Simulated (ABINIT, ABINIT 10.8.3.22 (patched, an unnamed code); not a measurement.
**AlN (F-43m): G0W0 on several meshes in ABINIT**

Wanted: mesh dependence and cost of G0W0 for AlN (F-43m).

Calculated with ABINIT 10.8.3.22 (patched build); PBE and many-body steps on it, plane waves.

### Step 1. Starting point

The structure is cubic, space group F-43m (No. 216). Conventional cell: a = 4.368 Å, b = 4.368 Å, c = 4.368 Å, α = 90.00°, β = 90.00°, γ = 90.00°. Al has 4 N at 1.89 Å nearest. N has 4 Al at 1.89 Å nearest. Farther neighbours and most contacts between anions are not listed.

The cell and positions are those that the Materials Project relaxed with its own functionals (PBE, PBE+U or r2SCAN), kept fixed. This is not the form that AlN usually takes at ambient conditions.

### Step 2. Empty states on the mesh, 6×6×6 mesh, 72 bands

This step: ABINIT 10.8.3.22 (patched build); DFT, PBE, plane waves, norm-conserving pseudopotentials.

The sums over transitions need many empty states on a uniform mesh; this step solves for them.

Contents of run.abi:

```
acell 3*1.0 Angstrom
rprim 
  -0.000000000000 2.183993559600 2.183993559600
  2.183993559600 -0.000000000000 2.183993559600
  2.183993559600 2.183993559600 -0.000000000000
ntypat 2
znucl 13 7
natom 2
typat 1 2
xred 
  0.000000000000 0.000000000000 0.000000000000
  0.750000000000 0.750000000000 0.750000000000
pp_dirpath "pseudos"
pseudos "Al.upf, N.upf"
ecut 36
ngkpt 6 6 6
nshiftk 1
shiftk 0 0 0
kptopt 1
chksymbreak 0
iscf -2
irdden 1
istwfk *1
nband 72
nbdbuf 6
tolwfr 1e-09
nstep 60
prtvol 0
indata_prefix "in"
outdata_prefix "out"
tmpdata_prefix "tmp"
```

On the command line:

```bash
> abinit run.abi > log
```

Numbers of over 12 decimals in the logs are rounded to 6 here.

What it wrote:

```text
.Version 10.8.3.22 of ABINIT. v10.8.2 released Aug 2026.

 Symmetries : space group F-4 3 m (#216); Bravais cF (face-center cubic)
[... echo of the input left out ...]
== DATASET  1 ==================================================================
-   mpi_nproc: 1, omp_nthreads: -1 (-1 if OMP is not activated)

--- !DatasetInfo
iteration_state: {dtset: 1, }
dimensions: {natom: 2, nkpt: 16, mband: 72, nsppol: 1, nspinor: 1, nspden: 1, mpw: 1464, }
cutoff_energies: {ecut:  36.0, pawecutdg:  -1.0, }
[...]
3.32521    3.32521    4.00716    4.00716    4.00716    4.01306    4.14161    4.14161
   4.40198    4.40198    4.40198    4.50451    4.67969    4.68073    4.69915    4.69915
 prteigrs : prtvol=0 or 1, do not print more k-points.

== END DATASET(S) ==============================================================
================================================================================

 -outvars: echo values of variables after computation  --------
            nband          72
             nkpt          16
          spgroup         216
 [... the other variables as echoed above ...]

 Calculation completed.
```

Run time: 38 s. Hardware: 1 MPI rank of Intel Xeon Platinum 8259CL at 2.50GHz (Skylake/Cascade Lake), shared host; peak memory 0.08 GiB.

This step gave:

| Item | Value |
| --- | --- |
| gap | 3.325 eV |
| k of the valence top | 0, 0, 0 |
| k of the conduction bottom | 0.5, 0.5, 0 |
| least direct gap | 4.192 eV |
| k points computed | 16 |
| lowest point of the top converged band, above the valence top | 106.1802 eV |

On this mesh the gap is 3.325 eV.

The density comes from a self-consistent run that is not shown.

### Step 3. Screening, 6×6×6 mesh, 29 bands, screening to 141.5 eV

The RPA dielectric matrix is built and inverted for each q.

This step: RPA screening on PBE, plane waves, norm-conserving pseudopotentials.

run.abi: that of step 2 with these lines changed.

```diff
@@ -20,10 +20,11 @@
 chksymbreak 0
-iscf -2
-irdden 1
 istwfk *1
-nband 72
-nbdbuf 6
-tolwfr 1e-09
-nstep 60
-prtvol 0
+occopt 1
+irdwfk 1
+optdriver 3
+nband 29
+ecuteps 5.2
+inclvkb 2
+awtr 1
+symchi 1
 indata_prefix "in"
```

On the command line:

```bash
> abinit run.abi > log
```

What it wrote:

```text
.Version 10.8.3.22 of ABINIT. v10.8.2 released Aug 2026.

 Symmetries : space group F-4 3 m (#216); Bravais cF (face-center cubic)
[... echo of the input left out ...]
== DATASET  1 ==================================================================
-   mpi_nproc: 1, omp_nthreads: -1 (-1 if OMP is not activated)

--- !DatasetInfo
iteration_state: {dtset: 1, }
dimensions: {natom: 2, nkpt: 16, mband: 29, nsppol: 1, nspinor: 1, nspden: 1, mpw: 1464, }
cutoff_energies: {ecut:  36.0, pawecutdg:  -1.0, }
electrons: {nelect:   8.00000000E+00, charge:   0.00000000E+00, occopt:   1.00000000E+00, tsmear:   1.00000000E-02, }

 SCREENING: Calculation of the susceptibility and dielectric matrices

 Based on a program developped by R.W. Godby, V. Olevano, G. Onida, and L. Reining.
 Incorporated in ABINIT by V. Olevano, G.-M. Rignanese, and M. Torrent.
.Using double precision arithmetic ; gwpc =  8

[... cell and pseudopotentials left out ...]
--------------------------------------------------------------------------------

 ==== K-mesh for the wavefunctions ====
 Number of points in the irreducible wedge :    16
[... list of points left out ...]
 Together with 24 symmetry operations and time-reversal symmetry
 yields   216 points in the full Brillouin Zone.

 ==== Q-mesh for the screening function ====
 Number of points in the irreducible wedge :    16
[... list of points left out ...]
 Together with 24 symmetry operations and time-reversal symmetry
 yields   216 points in the full Brillouin Zone.

 setmesh: FFT mesh size selected  =    24x   24x   24
          total number of points  =        13824

 vcoul_init : cutoff-mode = AUXILIARY_FUNCTION
 q-points for optical limit:   1
     1)      0.000010    0.000020    0.000030

- screening: taking advantage of time-reversal symmetry
- Maximum band index for partially occupied states nbvw = 4
- Remaining bands to be divided among processors   nbcw = 25
- Number of bands treated by each node ~25

 Number of electrons calculated from density =    8.0000; Expected =    8.0000
 average of density, n =  0.056900
 r_s =    1.6129
 omega_plasma =   23.0097 [eV]

 calculating chi0 at frequencies [eV] :
  1    0.000000E+00    0.000000E+00
  2    0.000000E+00    2.300966E+01

--------------------------------------------------------------------------------
  q-point number  1        q = ( 0.000000, 0.000000, 0.000000) [r.l.u.]
--------------------------------------------------------------------------------
[... chi0 elements left out ...]
 For q-point:  0.000010 0.000020 0.000030
  dielectric constant =   4.3687
  dielectric constant without local fields =   4.7931

  Average fulfillment of the sum rule on Im[epsilon] for q-point    1 :     55.30  [%]
[... wings left out ...]
  q-point number  2        q = ( 0.166667, 0.000000, 0.000000) [r.l.u.]
--------------------------------------------------------------------------------
[... chi0 elements left out ...]
  Average fulfillment of the sum rule on Im[epsilon] for q-point    2 :     82.16  [%]

 [... 14 further q-points ...]
```

It took 31 s on 1 MPI rank; peak memory 0.18 GiB.

Numbers from this step:

| Quantity | Value |
| --- | --- |
| ε∞ with local fields, on this mesh, along the program's q direction | 4.369 |
| the same without local fields | 4.793 |
| plasma frequency | 23.01 eV |
| plane waves in the screening matrix | 65 |

Local fields lower ε∞ by 9 %.

### Step 4. 6×6×6

The self-energy is evaluated for the states that the input lists, and the levels follow from it, in one-shot runs by the linearised quasiparticle equation.

This step: G0W0 on PBE, plane waves, norm-conserving pseudopotentials.

run.abi: that of step 3 with these lines changed.

```diff
@@ -23,8 +23,17 @@
 irdwfk 1
-optdriver 3
+optdriver 4
 nband 29
+gwcalctyp 0
+ecutsigx 36
+symsigma 1
+nkptgw 2
+kptgw 
+  0.0000000000 0.0000000000 0.0000000000
+  0.5000000000 0.5000000000 0.0000000000
+bdgw 
+  2 8
+  3 6
 ecuteps 5.2
-inclvkb 2
-awtr 1
-symchi 1
+irdscr 1
+ppmodel 1
 indata_prefix "in"
```

On the command line:

```bash
> abinit run.abi > log
```

What it wrote:

```text
.Version 10.8.3.22 of ABINIT. v10.8.2 released Aug 2026.

 Symmetries : space group F-4 3 m (#216); Bravais cF (face-center cubic)
[... echo of the input left out ...]
== DATASET  1 ==================================================================
-   mpi_nproc: 1, omp_nthreads: -1 (-1 if OMP is not activated)

--- !DatasetInfo
iteration_state: {dtset: 1, }
dimensions: {natom: 2, nkpt: 16, mband: 29, nsppol: 1, nspinor: 1, nspden: 1, mpw: 1464, }
cutoff_energies: {ecut:  36.0, pawecutdg:  -1.0, }
electrons: {nelect:   8.00000000E+00, charge:   0.00000000E+00, occopt:   1.00000000E+00, tsmear:   1.00000000E-02, }

 SIGMA: Calculation of the GW corrections

 Based on a program developped by R.W. Godby, V. Olevano, G. Onida, and L. Reining.
 Incorporated in ABINIT by V. Olevano, G.-M. Rignanese, and M. Torrent.
.Using double precision arithmetic ; gwpc =  8

[... cell and pseudopotentials left out ...]
--------------------------------------------------------------------------------

 ==== K-mesh for the wavefunctions ====
 Number of points in the irreducible wedge :    16
[... list of points left out ...]
 Together with 24 symmetry operations and time-reversal symmetry
 yields   216 points in the full Brillouin Zone.

 ==== Q-mesh for screening function ====
 Number of points in the irreducible wedge :    16
[... list of points left out ...]
 Together with 24 symmetry operations and time-reversal symmetry
 yields   216 points in the full Brillouin Zone.

 vcoul_init : cutoff-mode = AUXILIARY_FUNCTION
 q-points for optical limit:   1
     1)      0.000010    0.000020    0.000030
 setmesh: FFT mesh size selected  =    32x   32x   32
          total number of points  =        32768

 Number of electrons calculated from density =    8.0000; Expected =    8.0000
 average of density, n =  0.056900
 r_s =    1.6129
 omega_plasma =   23.0097 [eV]

 === KS Band Gaps ===
  >>>> For spin  1
   Minimum direct gap =   4.1921 [eV], located at k-point      :   0.0000  0.0000  0.0000
   Fundamental gap    =   3.3248 [eV], Top of valence bands at :   0.0000  0.0000  0.0000
                                       Bottom of conduction at :   0.5000  0.5000  0.0000
 SIGMA fundamental parameters:
 PLASMON POLE MODEL  1
 number of plane-waves for SigmaX                 1459
 number of plane-waves for SigmaC and W             65
 number of plane-waves for wavefunctions          1459
 number of bands                                    29
 number of independent spin polarizations            1
 number of spinorial components                      1
 number of k-points in IBZ                          16
 number of q-points in IBZ                          16
 number of symmetry operations                      24
 number of k-points in BZ                          216
 number of q-points in BZ                          216
 number of frequencies for dSigma/dE                 9
 frequency step for dSigma/dE [eV]                0.25
 number of omega for Sigma on real axis              0
 max omega for Sigma on real axis  [eV]           0.00
 zcut for avoiding poles [eV]                     0.10

 EPSILON^-1 parameters (SCR file):
 dimension of the eps^-1 matrix on file             65
 dimension of the eps^-1 matrix used                65
 number of plane-waves for wavefunctions          1459
 number of bands                                    29
 number of q-points in IBZ                          16
 number of frequencies                               2
 number of real frequencies                          1
 number of imag frequencies                          1

 matrix elements of self-energy operator (all in [eV])

 Perturbative Calculation

--- !SelfEnergy_ee
iteration_state: {dtset: 1, }
kpoint     : [   0.000,    0.000,    0.000, ]
spin       : 1
KS_gap     :    4.192
QP_gap     :    5.440
Delta_QP_KS:    1.248
data: !SigmaeeData |
     Band     E0 <VxcDFT>   SigX SigC(E0)      Z dSigC/dE  Sig(E)    E-E0       E
        2   5.159 -16.959 -20.996   3.530   0.791  -0.264 -17.360  -0.400   4.758
        3   5.159 -16.959 -20.996   3.530   0.791  -0.264 -17.360  -0.400   4.758
        4   5.159 -16.959 -20.996   3.530   0.791  -0.264 -17.360  -0.400   4.758
        5   9.351 -12.531  -8.056  -3.441   0.820  -0.220 -11.683   0.848  10.199
        6  17.748  -9.892  -4.092  -4.673   0.816  -0.226  -8.972   0.920  18.668
        7  17.748  -9.892  -4.092  -4.673   0.816  -0.226  -8.972   0.920  18.668
        8  17.748  -9.892  -4.092  -4.673   0.816  -0.226  -8.972   0.920  18.668

--- !SelfEnergy_ee
iteration_state: {dtset: 1, }
kpoint     : [   0.500,    0.500,    0.000, ]
spin       : 1
KS_gap     :    5.100
QP_gap     :    6.411
Delta_QP_KS:    1.311
data: !SigmaeeData |
     Band     E0 <VxcDFT>   SigX SigC(E0)      Z dSigC/dE  Sig(E)    E-E0       E
        3   3.383 -15.432 -20.146   3.746   0.786  -0.271 -16.193  -0.761   2.622
        4   3.383 -15.432 -20.146   3.746   0.786  -0.271 -16.193  -0.761   2.622
        5   8.483  -9.206  -5.016  -3.532   0.837  -0.195  -8.656   0.550   9.033
        6  13.810  -9.461  -4.383  -4.062   0.839  -0.192  -8.608   0.852  14.663

== END DATASET(S) ==============================================================
================================================================================

 -outvars: echo values of variables after computation  --------
           etotal      0.0000000000E+00
            nband          29
             nkpt          16
          spgroup         216
 [... the other variables as echoed above ...]

 Calculation completed.
```

Run time: 5.6 s. Hardware: 1 MPI rank; peak memory 0.18 GiB.

This step gave:

```yaml
g0w0_gap_on_the_points_computed: 4.275 eV
starting_gap_on_the_mesh: 3.325 eV
k_of_the_valence_top: 0, 0, 0
k_of_the_conduction_bottom: 0.5, 0.5, 0
z_at_the_valence_top: 0.791
z_at_the_conduction_bottom: 0.837
least_direct_g0w0_gap_on_the_computed_points: 5.441 eV
```

The gap on the mesh goes from 3.32 eV to 4.27 eV, a correction of +0.95 eV.

### Step 5. Empty states on the mesh, 4×4×4 mesh, 33 bands

This step: DFT, PBE, plane waves, norm-conserving pseudopotentials.

run.abi: that of step 4 with these lines changed.

```diff
@@ -15,3 +15,3 @@
 ecut 36
-ngkpt 6 6 6
+ngkpt 4 4 4
 nshiftk 1
@@ -20,20 +20,10 @@
 chksymbreak 0
+iscf -2
+irdden 1
 istwfk *1
-occopt 1
-irdwfk 1
-optdriver 4
-nband 29
-gwcalctyp 0
-ecutsigx 36
-symsigma 1
-nkptgw 2
-kptgw 
-  0.0000000000 0.0000000000 0.0000000000
-  0.5000000000 0.5000000000 0.0000000000
-bdgw 
-  2 8
-  3 6
-ecuteps 5.2
-irdscr 1
-ppmodel 1
+nband 33
+nbdbuf 4
+tolwfr 1e-09
+nstep 60
+prtvol 0
 indata_prefix "in"
```

On the command line:

```bash
> abinit run.abi > log
```

What it wrote:

```text
.Version 10.8.3.22 of ABINIT. v10.8.2 released Aug 2026.

 Symmetries : space group F-4 3 m (#216); Bravais cF (face-center cubic)
[... echo of the input left out ...]
== DATASET  1 ==================================================================
-   mpi_nproc: 1, omp_nthreads: -1 (-1 if OMP is not activated)

--- !DatasetInfo
iteration_state: {dtset: 1, }
dimensions: {natom: 2, nkpt: 8, mband: 33, nsppol: 1, nspinor: 1, nspden: 1, mpw: 1475, }
cutoff_energies: {ecut:  36.0, pawecutdg:  -1.0, }
[...]
1.45884    1.45884    1.83537    1.83537    1.83537    1.89660    1.89660    2.04268
   2.04268    2.04268    2.38311    2.48280    2.48280    2.48280    2.60344    2.60441
   2.62523
 prteigrs : prtvol=0 or 1, do not print more k-points.

== END DATASET(S) ==============================================================
================================================================================

 -outvars: echo values of variables after computation  --------
            nband          33
             nkpt           8
          spgroup         216
 [... the other variables as echoed above ...]

 Calculation completed.
```

Wall time 8.7 s (1 MPI rank); peak memory 0.05 GiB.

This step gave:

- gap: 3.325 eV
- k of the valence top: 0, 0, 0
- k of the conduction bottom: 0.5, 0.5, 0
- least direct gap: 4.192 eV
- k points computed: 8
- lowest point of the top converged band, above the valence top: 56.0323 eV

On this mesh the gap is 3.325 eV.

### Step 6. Screening, 4×4×4 mesh, 29 bands, screening to 141.5 eV

This step: RPA screening on PBE, plane waves, norm-conserving pseudopotentials.

run.abi: that of step 5 with these lines changed.

```diff
@@ -20,10 +20,11 @@
 chksymbreak 0
-iscf -2
-irdden 1
 istwfk *1
-nband 33
-nbdbuf 4
-tolwfr 1e-09
-nstep 60
-prtvol 0
+occopt 1
+irdwfk 1
+optdriver 3
+nband 29
+ecuteps 5.2
+inclvkb 2
+awtr 1
+symchi 1
 indata_prefix "in"
```

On the command line:

```bash
> abinit run.abi > log
```

What it wrote:

```text
.Version 10.8.3.22 of ABINIT. v10.8.2 released Aug 2026.

 Symmetries : space group F-4 3 m (#216); Bravais cF (face-center cubic)
[... echo of the input left out ...]
== DATASET  1 ==================================================================
-   mpi_nproc: 1, omp_nthreads: -1 (-1 if OMP is not activated)

--- !DatasetInfo
iteration_state: {dtset: 1, }
dimensions: {natom: 2, nkpt: 8, mband: 29, nsppol: 1, nspinor: 1, nspden: 1, mpw: 1475, }
cutoff_energies: {ecut:  36.0, pawecutdg:  -1.0, }
electrons: {nelect:   8.00000000E+00, charge:   0.00000000E+00, occopt:   1.00000000E+00, tsmear:   1.00000000E-02, }

 SCREENING: Calculation of the susceptibility and dielectric matrices

 Based on a program developped by R.W. Godby, V. Olevano, G. Onida, and L. Reining.
 Incorporated in ABINIT by V. Olevano, G.-M. Rignanese, and M. Torrent.
.Using double precision arithmetic ; gwpc =  8

[... cell and pseudopotentials left out ...]
--------------------------------------------------------------------------------

 ==== K-mesh for the wavefunctions ====
 Number of points in the irreducible wedge :     8
[... list of points left out ...]
 Together with 24 symmetry operations and time-reversal symmetry
 yields    64 points in the full Brillouin Zone.

 ==== Q-mesh for the screening function ====
 Number of points in the irreducible wedge :     8
[... list of points left out ...]
 Together with 24 symmetry operations and time-reversal symmetry
 yields    64 points in the full Brillouin Zone.

 setmesh: FFT mesh size selected  =    24x   24x   24
          total number of points  =        13824

 vcoul_init : cutoff-mode = AUXILIARY_FUNCTION
 q-points for optical limit:   1
     1)      0.000010    0.000020    0.000030

- screening: taking advantage of time-reversal symmetry
- Maximum band index for partially occupied states nbvw = 4
- Remaining bands to be divided among processors   nbcw = 25
- Number of bands treated by each node ~25

 Number of electrons calculated from density =    8.0000; Expected =    8.0000
 average of density, n =  0.056900
 r_s =    1.6129
 omega_plasma =   23.0097 [eV]

 calculating chi0 at frequencies [eV] :
  1    0.000000E+00    0.000000E+00
  2    0.000000E+00    2.300966E+01

--------------------------------------------------------------------------------
  q-point number  1        q = ( 0.000000, 0.000000, 0.000000) [r.l.u.]
--------------------------------------------------------------------------------
[... chi0 elements left out ...]
 For q-point:  0.000010 0.000020 0.000030
  dielectric constant =   4.9072
  dielectric constant without local fields =   5.3647

  Average fulfillment of the sum rule on Im[epsilon] for q-point    1 :     55.43  [%]
[... wings left out ...]
  q-point number  2        q = ( 0.250000, 0.000000, 0.000000) [r.l.u.]
--------------------------------------------------------------------------------
[... chi0 elements left out ...]
  Average fulfillment of the sum rule on Im[epsilon] for q-point    2 :     77.94  [%]

 [... 6 further q-points ...]
```

The job ended after 6 s (1 MPI rank; peak memory 0.11 GiB).

Numbers from this step:

- ε∞ with local fields, on this mesh, along the program's q direction: 4.907
- the same without local fields: 5.365
- plasma frequency: 23.01 eV
- plane waves in the screening matrix: 65

(Continued in part 2 of 2.)

[Paths, hosts, dates, memory and timing lines, banners, echoed tables and standing remarks are left out of the program output.]

[Logs are printed without paths, hosts, clocks, repeated set-up lines and the standing remarks that a program may print on its own settings, such as how far it seeks lower states.]

[Runs of the session that timed out or met a known fault of the program may be left out.]

[Hosts, paths, dates, database ids (printed as entryN), source tags and the programs' standing remarks are cut or masked in the printed files.]

[G0W0 gaps are taken among the corrected bands and points alone; a level outside them can change the order at an edge.]

[Where the unnamed code stands beside ABINIT at settings called matched, ABINIT's density can come from a denser mesh and the files from another edition; pairs whose starting gaps differed by over 0.03 eV were left out, so agreement reads better than it is.]
